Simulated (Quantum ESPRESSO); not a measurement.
**How volume moves the moments of MnS (Browneite)**

How does volume change the magnetic state of MnS (Browneite)?

Main program and level: Quantum ESPRESSO 7.5; PBE; plane waves with GBRV 1.5 PBE potentials, no spin-orbit coupling.

Report form: the programs' logs are mostly left out.

**1. The structure**

The structure is cubic, space group F-43m (No. 216). Conventional cell: a = 5.600 Å, b = 5.600 Å, c = 5.600 Å, α = 90.00°, β = 90.00°, γ = 90.00°. Nearest to Mn lie 4 S at 2.42 Å. S has 4 Mn at 2.42 Å nearest. Farther neighbours and most contacts between anions are not listed.

The cell comes from the Crystallography Open Database.

**2. Volume 0.8, ferro +**

All lengths scale alike; the factor is that of the volume. Atoms keep their fractional places. Seeded atoms are those given a starting moment.

ASE passes magmoms on as starting_magnetization. pw.x reads values of 1 or more as Bohr magnetons; where all are smaller, it reads them as fractions of the valence charge.

pw.py

```python
from ase import Atoms
from ase.calculators.espresso import Espresso, EspressoProfile

atoms = Atoms(['Mn', 'S'],
    cell=[[0.0, 2.59928975, 2.59928975],
         [2.59928975, 0.0, 2.59928975],
         [2.59928975, 2.59928975, 0.0]],
    scaled_positions=[[0.0, 0.0, 0.0],
         [0.25, 0.25, 0.25]],
    pbc=True,
    magmoms=[4.5, 0.0])
input_data = {
    'control': {'calculation': 'scf', 'prefix': 'pwscf', 'outdir': './tmp', 'disk_io': 'nowf', 'tprnfor': True, 'tstress': True},
    'system': {'ecutwfc': 40.0, 'ecutrho': 280.0, 'nbnd': 19, 'occupations': 'smearing', 'smearing': 'fd', 'degauss': 0.00999582, 'nspin': 2},
    'electrons': {'conv_thr': 4e-09, 'electron_maxstep': 150, 'mixing_beta': 0.3},
}
atoms.calc = Espresso(
    profile=EspressoProfile(command='mpirun -n 2 pw.x -nk 2', pseudo_dir='pseudo'),
    pseudopotentials={'Mn': 'mn_pbe_v1.5.uspp.F.UPF', 'S': 's_pbe_v1.4.uspp.F.UPF'},
    input_data=input_data,
    kpts=(6, 6, 6),
    koffset=(0, 0, 0))
atoms.get_potential_energy()
energy = atoms.calc.results['free_energy']
print(f'free energy: {energy:.6f} eV')
print('site moments (muB):', atoms.get_magnetic_moments().round(3))
```

espresso.pwi

```
&CONTROL
   calculation      = 'scf'
   tstress          = .true.
   tprnfor          = .true.
   outdir           = './tmp'
   prefix           = 'pwscf'
   disk_io          = 'nowf'
   pseudo_dir       = 'pseudo'
/
&SYSTEM
   nbnd             = 19
   ecutwfc          = 40.0
   ecutrho          = 280.0
   occupations      = 'smearing'
   degauss          = 0.00999582
   smearing         = 'fd'
   nspin            = 2
   starting_magnetization(1) = 4.5
   starting_magnetization(2) = 0.0
   ntyp             = 2
   nat              = 2
   ibrav            = 0
/
&ELECTRONS
   electron_maxstep = 150
   conv_thr         = 4e-09
   mixing_beta      = 0.3
/
&IONS
/
&CELL
/
&FCP
/
&RISM
/
ATOMIC_SPECIES
Mn  54.938044 mn_pbe_v1.5.uspp.F.UPF
S  32.06 s_pbe_v1.4.uspp.F.UPF

K_POINTS automatic
6 6 6  0 0 0

CELL_PARAMETERS angstrom
0.00000000000000 2.59928975000000 2.59928975000000
2.59928975000000 0.00000000000000 2.59928975000000
2.59928975000000 2.59928975000000 0.00000000000000

ATOMIC_POSITIONS angstrom
Mn  0.0000000000 0.0000000000 0.0000000000  
S  1.2996448750 1.2996448750 1.2996448750
```

Command:

```sh
$ OMP_NUM_THREADS=1 python3 pw.py > pw.log
```

Run time: 7.6 s. Hardware: 2 MPI ranks of Intel Xeon 6975P-C (Granite Rapids), shared host; peak memory 0.28 GiB; 14 s of CPU time.

Spin moment in the atom's sphere by atom:

```csv
atom,spin moment in the atom's sphere (μB)
Mn1,3.23
S2,0.03
```

Numbers from this step:

```
smearing term TS       : 0.1125 eV
pressure               : 9.700 GPa
magnetization          : 3.767 μB
absolute magnetization : 3.77 μB
final state            : ferromagnetic
```

**3. Volume 0.8, antiferro q=(0,1/2,1/2) +-**

The wavevector q is in fractions of the reciprocal vectors of the crystal's primitive cell, as the cells of these inputs are built from it; moments change sign between cells as cos(2π q·R).

pw.py

```python
from ase import Atoms
from ase.calculators.espresso import Espresso, EspressoProfile

atoms = Atoms(['Mn', 'Mn', 'S', 'S'],
    cell=[[0.0, 2.59928975, 2.59928975],
         [5.19857949, 0.0, 5.19857949],
         [5.19857949, 2.59928975, 2.59928975]],
    scaled_positions=[[0.0, 0.0, 0.0],
         [0.0, 0.5, 0.0],
         [0.25, 0.0, 0.25],
         [0.25, 0.5, 0.25]],
    pbc=True,
    magmoms=[4.5, -4.5, 0.0, 0.0])
input_data = {
    'control': {'calculation': 'scf', 'prefix': 'pwscf', 'outdir': './tmp', 'disk_io': 'nowf', 'tprnfor': True, 'tstress': True},
    'system': {'ecutwfc': 40.0, 'ecutrho': 280.0, 'nbnd': 30, 'occupations': 'smearing', 'smearing': 'fd', 'degauss': 0.00999582, 'nspin': 2},
    'electrons': {'conv_thr': 8e-09, 'electron_maxstep': 150, 'mixing_beta': 0.3},
}
atoms.calc = Espresso(
    profile=EspressoProfile(command='mpirun -n 2 pw.x -nk 2', pseudo_dir='pseudo'),
    pseudopotentials={'Mn': 'mn_pbe_v1.5.uspp.F.UPF', 'S': 's_pbe_v1.4.uspp.F.UPF'},
    input_data=input_data,
    kpts=(6, 3, 6),
    koffset=(0, 0, 0))
atoms.get_potential_energy()
energy = atoms.calc.results['free_energy']
print(f'free energy: {energy:.6f} eV')
print('site moments (muB):', atoms.get_magnetic_moments().round(3))
```

Command:

```sh
$ OMP_NUM_THREADS=1 python3 pw.py > pw.log
```

Run time: 36 s. Hardware: 2 MPI ranks; peak memory 0.43 GiB; 70 s of CPU time.

Spin moment in the atom's sphere by atom:

```csv
atom,spin moment in the atom's sphere (μB)
Mn1,3.38
Mn2,-3.38
S3,0.00
S4,0.00
```

This step gave:

```
smearing term TS       : 0.04814 eV
pressure               : 10.59 GPa
magnetization          : 0 μB
absolute magnetization : 7.907 μB
final state            : antiferromagnetic
```

**4. Volume 0.8, no spin polarisation**

pw.py

```python
from ase import Atoms
from ase.calculators.espresso import Espresso, EspressoProfile

atoms = Atoms(['Mn', 'S'],
    cell=[[0.0, 2.59928975, 2.59928975],
         [2.59928975, 0.0, 2.59928975],
         [2.59928975, 2.59928975, 0.0]],
    scaled_positions=[[0.0, 0.0, 0.0],
         [0.25, 0.25, 0.25]],
    pbc=True)
input_data = {
    'control': {'calculation': 'scf', 'prefix': 'pwscf', 'outdir': './tmp', 'disk_io': 'nowf', 'tprnfor': True, 'tstress': True},
    'system': {'ecutwfc': 40.0, 'ecutrho': 280.0, 'nbnd': 17, 'occupations': 'smearing', 'smearing': 'fd', 'degauss': 0.00999582},
    'electrons': {'conv_thr': 4e-09, 'electron_maxstep': 150, 'mixing_beta': 0.3},
}
atoms.calc = Espresso(
    profile=EspressoProfile(command='mpirun -n 2 pw.x -nk 2', pseudo_dir='pseudo'),
    pseudopotentials={'Mn': 'mn_pbe_v1.5.uspp.F.UPF', 'S': 's_pbe_v1.4.uspp.F.UPF'},
    input_data=input_data,
    kpts=(6, 6, 6),
    koffset=(0, 0, 0))
atoms.get_potential_energy()
energy = atoms.calc.results['free_energy']
print(f'free energy: {energy:.6f} eV')
```

Command:

```sh
$ OMP_NUM_THREADS=1 python3 pw.py > pw.log
```

Run time: 4.8 s. Hardware: 2 MPI ranks; peak memory 0.27 GiB; 8.7 s of CPU time.

Numbers from this step:

| Property | Result |
| --- | --- |
| smearing term TS | 0.1625 eV |
| pressure | -12.59 GPa |
| final state | non-magnetic (no spin polarisation) |

**5. Volume 1.16, ferro +**

pw.py

```python
from ase import Atoms
from ase.calculators.espresso import Espresso, EspressoProfile

atoms = Atoms(['Mn', 'S'],
    cell=[[0.0, 2.94200921, 2.94200921],
         [2.94200921, 0.0, 2.94200921],
         [2.94200921, 2.94200921, 0.0]],
    scaled_positions=[[0.0, 0.0, 0.0],
         [0.25, 0.25, 0.25]],
    pbc=True,
    magmoms=[4.5, 0.0])
input_data = {
    'control': {'calculation': 'scf', 'prefix': 'pwscf', 'outdir': './tmp', 'disk_io': 'nowf', 'tprnfor': True, 'tstress': True},
    'system': {'ecutwfc': 40.0, 'ecutrho': 280.0, 'nbnd': 19, 'occupations': 'smearing', 'smearing': 'fd', 'degauss': 0.00999582, 'nspin': 2},
    'electrons': {'conv_thr': 4e-09, 'electron_maxstep': 150, 'mixing_beta': 0.3},
}
atoms.calc = Espresso(
    profile=EspressoProfile(command='mpirun -n 2 pw.x -nk 2', pseudo_dir='pseudo'),
    pseudopotentials={'Mn': 'mn_pbe_v1.5.uspp.F.UPF', 'S': 's_pbe_v1.4.uspp.F.UPF'},
    input_data=input_data,
    kpts=(6, 6, 6),
    koffset=(0, 0, 0))
atoms.get_potential_energy()
energy = atoms.calc.results['free_energy']
print(f'free energy: {energy:.6f} eV')
print('site moments (muB):', atoms.get_magnetic_moments().round(3))
```

Command:

```sh
$ OMP_NUM_THREADS=1 python3 pw.py > pw.log
```

It took 9.7 s on 2 MPI ranks; peak memory 0.27 GiB; 18 s of CPU time.

Read from the output:

```
smearing term TS       : 0.01339 eV
pressure               : -5.949 GPa
magnetization          : 4.978 μB
absolute magnetization : 4.978 μB
final state            : ferromagnetic
largest moment         : 4.340 μB
```

**6. The series**

The runs not shown differ from these in the moved quantity alone.

States, by row:

```csv
volume,ferro +,"antiferro q=(0,1/2,1/2) +-",no spin polarisation
0.8,ferromagnetic,antiferromagnetic,non-magnetic
0.86,ferromagnetic,antiferromagnetic,non-magnetic
0.92,ferromagnetic,antiferromagnetic,non-magnetic
0.96,ferromagnetic,antiferromagnetic,non-magnetic
1,ferromagnetic,antiferromagnetic,non-magnetic
1.05,ferromagnetic,antiferromagnetic,non-magnetic
1.1,ferromagnetic,antiferromagnetic,non-magnetic
1.16,ferromagnetic,antiferromagnetic,non-magnetic
```

Table of largest site moment by volume:

```csv
volume (factor),ferro + (μB),"antiferro q=(0,1/2,1/2) +- (μB)"
0.800,3.23,3.38
0.860,3.63,3.63
0.920,3.90,3.81
0.960,4.02,3.90
1.000,4.12,3.98
1.050,4.21,4.07
1.100,4.28,4.15
1.160,4.34,4.22
```

Table of energy less that of the parallel start by volume; values in meV a seeded atom:

```csv
volume (factor),"antiferro q=(0,1/2,1/2) +-",no spin polarisation
0.800,-390,289
0.860,-383,669
0.920,-341,1059
0.960,-305,1307
1.000,-269,1541
1.050,-224,1810
1.100,-185,2051
1.160,-146,2304
```

The energy over the lowest by volume; values in meV an atom:

```csv
volume (factor),ferro +,"antiferro q=(0,1/2,1/2) +-",no spin polarisation
0.800,288,93.0,433
0.860,219,27.1,553
0.920,171,0.216,700
0.960,153,0,806
1.000,145,11.2,916
1.050,150,38.3,1055
1.100,170,77.7,1196
1.160,210,137,1362
```

**7. Summary of results**

```yaml
moment_parallel_start: 3.23 to 4.34 μB
states_met_from_these_starts: antiferromagnetic and ferromagnetic
```

What this shows: The moment of the parallel start goes from 3.23 μB at 0.8 to 4.34 μB at 1.16. The net moment of the cell goes from 3.77 to 4.98 μB. The radius of the spheres follows the nearest distance, so part of the change of the site moments is the spheres'. The largest moment of the start antiferro q=(0,1/2,1/2) +- lies between 3.38 and 4.22 μB. The start antiferro q=(0,1/2,1/2) +- lies under the parallel one at every finished point, by 146 to 390 meV a seeded atom. Energies are free energies at an electronic temperature of 1580 K, which lowers moments and differences where the moments are itinerant. No Hubbard term acts here. In such compounds local and semilocal functionals without one often delocalise the d electrons, and can shrink or lose moments and miss the size, sign and order of the couplings.

[Logs and program files are shortened in this print: banners, set-up blocks, solver, clock and traceback lines can be left out without a mark of their own.]

[Logs are printed without paths, hosts, clocks, repeated set-up lines and the standing remarks that a program may print on its own settings, such as how far it seeks lower states.]

[Hosts, paths, dates, database ids (printed as entryN), source tags and the programs' standing remarks are cut or masked in the printed files.]

[Where a cell is said to come from a database of computed structures, the database is the Materials Project.]
